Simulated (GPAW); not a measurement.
# SnSe2: what the settings do to the optical spectrum, part 2 of 2

Aim: to see which settings the spectrum of SnSe2 depends on, and what each costs.

GPAW 26.7.0; DFT, PBE, plane-wave PAW (GPAW data sets), scalar-relativistic, RPA, optical limit.

So far, electronic dielectric constant ε∞, mean over x, y and z (by symmetry where fewer were run): step 3 (dielectric function, RPA) 9.91.

**7. Scissors of 1.6 eV**

Input file df.py:

```python
from gpaw.response.df import DielectricFunction

df = DielectricFunction('full.gpw', frequencies={'type': 'nonlinear', 'domega0': 0.03, 'omega2': 8},
                        ecut=50,
                        eta=0.15,
                        nbands=69,
                        eshift=1.6,
                        txt='df.txt')
for direction in ['x', 'z']:
    df.get_dielectric_function(xc='RPA', direction=direction, filename=f'df_{direction}.csv')
```

Run with:

```
$ OMP_NUM_THREADS=1 python df.py
```

Numbers of over 12 decimals in the logs are rounded to 6 here.

Log:

```text
Using integrator: PointIntegrator
NonLinearFrequencyDescriptor(from 0.000 to 64.819 eV, 497 points)
Nonperiodic BCs:  [False False False]
Using integrator: PointIntegrator
NonLinearFrequencyDescriptor(from 0.000 to 64.819 eV, 497 points)
Nonperiodic BCs:  [False False False]

Calculating chi0 body with:
    Ground state adapter containing:
    Number of spins: 1
    Number of kpoints: 405
    Number of irreducible kpoints: 50
    Number of completely occupied states: 13
    Number of partially occupied states: 13

    Linear response parametrization:
    q_c: [0.0, 0.0, 0.0]
[...]
Calculating chi0 optical extensions with:
    Ground state adapter containing:
    Number of spins: 1
    Number of kpoints: 405
    Number of irreducible kpoints: 50
    Number of completely occupied states: 13
    Number of partially occupied states: 13

    Linear response parametrization:
    Number of frequency points: 497
    Planewave cutoff: 50.0
    Number of bands: 69
    Number of planewaves: 67
    Broadening (eta): 0.15
Integrating chi0 head and wings.

Symmetries of q_c:
    Direct symmetries (Uq -> q): 12
    Indirect symmetries (TUq -> q): 0
In total 12 allowed symmetries.

50 groups of equivalent kpoints. 87.654321% reduction.

Integral kind: spectral function wings
```

Elapsed: 15 s, on 1 thread of Arm Neoverse V2, shared host; peak memory 0.34 GiB.

Read-outs, printed or worked out from the files:

| Quantity | Value |
| --- | --- |
| electronic dielectric constant ε∞, mean over x, y and z (by symmetry where fewer were run) | 7.293 |
| main peak of Im epsilon, first axis | 5.541 eV |

The runs together, line E ∥ x. Table of Im ε, E ∥ x by photon energy; read off at these points:

| photon energy (eV) | base run | scissors of 1.6 eV |
| --- | --- | --- |
| 0.00 | 0 | 0 |
| 0.50 | 0.167 | 0.0367 |
| 1.00 | 0.563 | 0.0796 |
| 1.50 | 2.65 | 0.139 |
| 2.00 | 5.00 | 0.241 |
| 2.50 | 6.18 | 0.512 |
| 3.00 | 6.39 | 2.46 |
| 3.50 | 13.3 | 5.29 |
| 3.94 | 14.2 | 5.34 |
| 4.00 | 13.9 | 5.76 |
| 4.50 | 12.0 | 5.47 |
| 4.65 | 13.1 | 7.20 |
| 5.00 | 12.4 | 12.3 |
| 5.50 | 10.9 | 14.2 |
| 5.56 | 10.4 | 14.2 |
| 6.00 | 8.46 | 11.1 |
| 6.50 | 5.90 | 12.3 |
| 7.00 | 4.70 | 11.4 |
| 7.50 | 3.01 | 8.64 |
| 8.00 | 2.81 | 6.42 |
| 8.50 | 3.74 | 5.18 |
| 8.58 | 3.85 | 4.89 |
| 9.00 | 2.79 | 3.20 |
| 9.50 | 2.97 | 2.76 |
| 10.00 | 2.19 | 3.52 |
| 10.50 | 1.61 | 2.98 |
| 11.00 | 1.52 | 2.89 |
| 11.50 | 1.42 | 2.25 |
| 12.00 | 1.05 | 1.72 |
| 12.50 | 0.979 | 1.60 |
| 13.00 | 0.912 | 1.47 |
| 13.50 | 0.880 | 1.08 |

ε∞ goes from 9.91 to 7.29, at about the same cost with the bands' step included (this step alone took 15 s, against 15 s).

The most distinct maxima of the Im ε, E ∥ x (base run) lie at 3.94 and 4.65 eV, the highest at 3.94 eV. 

**8. Scissors of 2 eV**

A scissors shift moves all empty bands up rigidly, as a cheap stand-in for the quasiparticle correction.

Changes to df.py since step 7:

```diff
@@ -6,3 +6,3 @@
                         nbands=69,
-                        eshift=1.6,
+                        eshift=2.0,
                         txt='df.txt')
```

Run with:

```
$ OMP_NUM_THREADS=1 python df.py
```

Log:

```text
Using integrator: PointIntegrator
NonLinearFrequencyDescriptor(from 0.000 to 64.819 eV, 497 points)
Nonperiodic BCs:  [False False False]
Using integrator: PointIntegrator
NonLinearFrequencyDescriptor(from 0.000 to 64.819 eV, 497 points)
Nonperiodic BCs:  [False False False]

Calculating chi0 body with:
    Ground state adapter containing:
    Number of spins: 1
    Number of kpoints: 405
    Number of irreducible kpoints: 50
    Number of completely occupied states: 13
    Number of partially occupied states: 13

    Linear response parametrization:
    q_c: [0.0, 0.0, 0.0]
[...]
Calculating chi0 optical extensions with:
    Ground state adapter containing:
    Number of spins: 1
    Number of kpoints: 405
    Number of irreducible kpoints: 50
    Number of completely occupied states: 13
    Number of partially occupied states: 13

    Linear response parametrization:
    Number of frequency points: 497
    Planewave cutoff: 50.0
    Number of bands: 69
    Number of planewaves: 67
    Broadening (eta): 0.15
Integrating chi0 head and wings.

Symmetries of q_c:
    Direct symmetries (Uq -> q): 12
    Indirect symmetries (TUq -> q): 0
In total 12 allowed symmetries.

50 groups of equivalent kpoints. 87.654321% reduction.

Integral kind: spectral function wings
```

It took 15 s on 1 thread; peak memory 0.34 GiB.

Numbers from this step:

- electronic dielectric constant ε∞, mean over x, y and z (by symmetry where fewer were run): 6.896
- main peak of Im epsilon, first axis: 5.941 eV

The Im ε, E ∥ x has structure finer than the step of the table below, so its rows give means over 0.5 eV, whole bins alone (the curve runs from 0 to 14.0 eV). Peaks (eV: height): base run 3.94: 14.2, 4.65: 13.1; scissors of 2 eV 5.92: 14.3, 6.66: 13.3.

The runs together, line E ∥ x. Im ε, E ∥ x against photon energy; means over each step:

| photon energy (eV) | base run | scissors of 2 eV |
| --- | --- | --- |
| 0.5 | 0.174 | 0.0287 |
| 1.0 | 0.660 | 0.0613 |
| 1.5 | 2.76 | 0.103 |
| 2.0 | 5.18 | 0.167 |
| 2.5 | 5.65 | 0.289 |
| 3.0 | 7.06 | 0.747 |
| 3.5 | 12.9 | 2.83 |
| 4.0 | 13.1 | 5.25 |
| 4.5 | 11.9 | 5.72 |
| 5.0 | 12.2 | 7.15 |
| 5.5 | 10.6 | 13.0 |
| 6.0 | 8.56 | 13.2 |
| 6.5 | 6.14 | 12.1 |
| 7.0 | 4.61 | 12.3 |
| 7.5 | 3.09 | 10.7 |
| 8.0 | 2.94 | 8.74 |
| 8.5 | 3.58 | 6.31 |
| 9.0 | 2.84 | 4.74 |
| 9.5 | 2.79 | 3.18 |
| 10.0 | 2.17 | 3.00 |
| 10.5 | 1.69 | 3.64 |
| 11.0 | 1.55 | 2.90 |
| 11.5 | 1.38 | 2.84 |
| 12.0 | 1.04 | 2.22 |
| 12.5 | 0.964 | 1.73 |
| 13.0 | 0.906 | 1.59 |
| 13.5 | 0.877 | 1.41 |

ε∞ goes from 9.91 to 6.90, at about the same cost with the bands' step included (this step alone took 15 s, against 15 s).

**9. The ladder**

Times include the step that made the bands; memory is that of the last step alone.

Times are for 1 thread of Arm Neoverse V2, shared host. The runs compared:

| no. | run | electronic dielectric constant ε∞, mean over x, y and z (by symmetry where fewer were run) | time | memory (GiB) |
| --- | --- | --- | --- | --- |
| 1 | dielectric function, RPA | 9.908 | 3.1 min | 0.34 |
| 2 | scissors of 0.4 eV | 9.014 | 3.1 min | 0.34 |
| 3 | scissors of 0.8 eV | 8.321 | 3.1 min | 0.34 |
| 4 | scissors of 1.2 eV | 7.760 | 3.1 min | 0.34 |
| 5 | scissors of 1.6 eV | 7.293 | 3.1 min | 0.34 |
| 6 | scissors of 2 eV | 6.896 | 3.1 min | 0.34 |

**10. Results**

- electronic dielectric constant ε∞, mean over x, y and z (by symmetry where fewer were run) (RPA): 9.91

**Reading.** ε∞ moves most in “scissors of 2 eV” (-30 %), “scissors of 1.6 eV” (-26 %) and “scissors of 1.2 eV” (-22 %). On the mesh the gap is 0.77 eV and the least direct gap 1.11 eV, so on this mesh the band edges lie at different points. Across the runs of step 9 the electronic dielectric constant ε∞, mean over x, y and z (by symmetry where fewer were run) runs from 6.90 (scissors of 2 eV) to 9.91 (dielectric function, RPA). Excitons and phonon-assisted transitions are missing; PBE gaps are as a rule too small, which pulls the onset down and ε∞ up. Spin-orbit coupling is left out although heavy atoms are present. In the base run the sum runs over mesh points 0.21 Å⁻¹ apart with no interpolation, so peaks are partly noise of the mesh; over so small a direct gap single mesh points weigh heavily, so ε∞, n and their changes from run to run can be far off.

[Machine, clock and banner lines and Python warnings are left out of the logs.]

[Logs are printed without paths, hosts, clocks, repeated set-up lines and the standing remarks that a program may print on its own settings, such as how far it seeks lower states.]

[Hosts, paths, dates, database ids (printed as entryN), source tags and the programs' standing remarks are cut or masked in the printed files.]
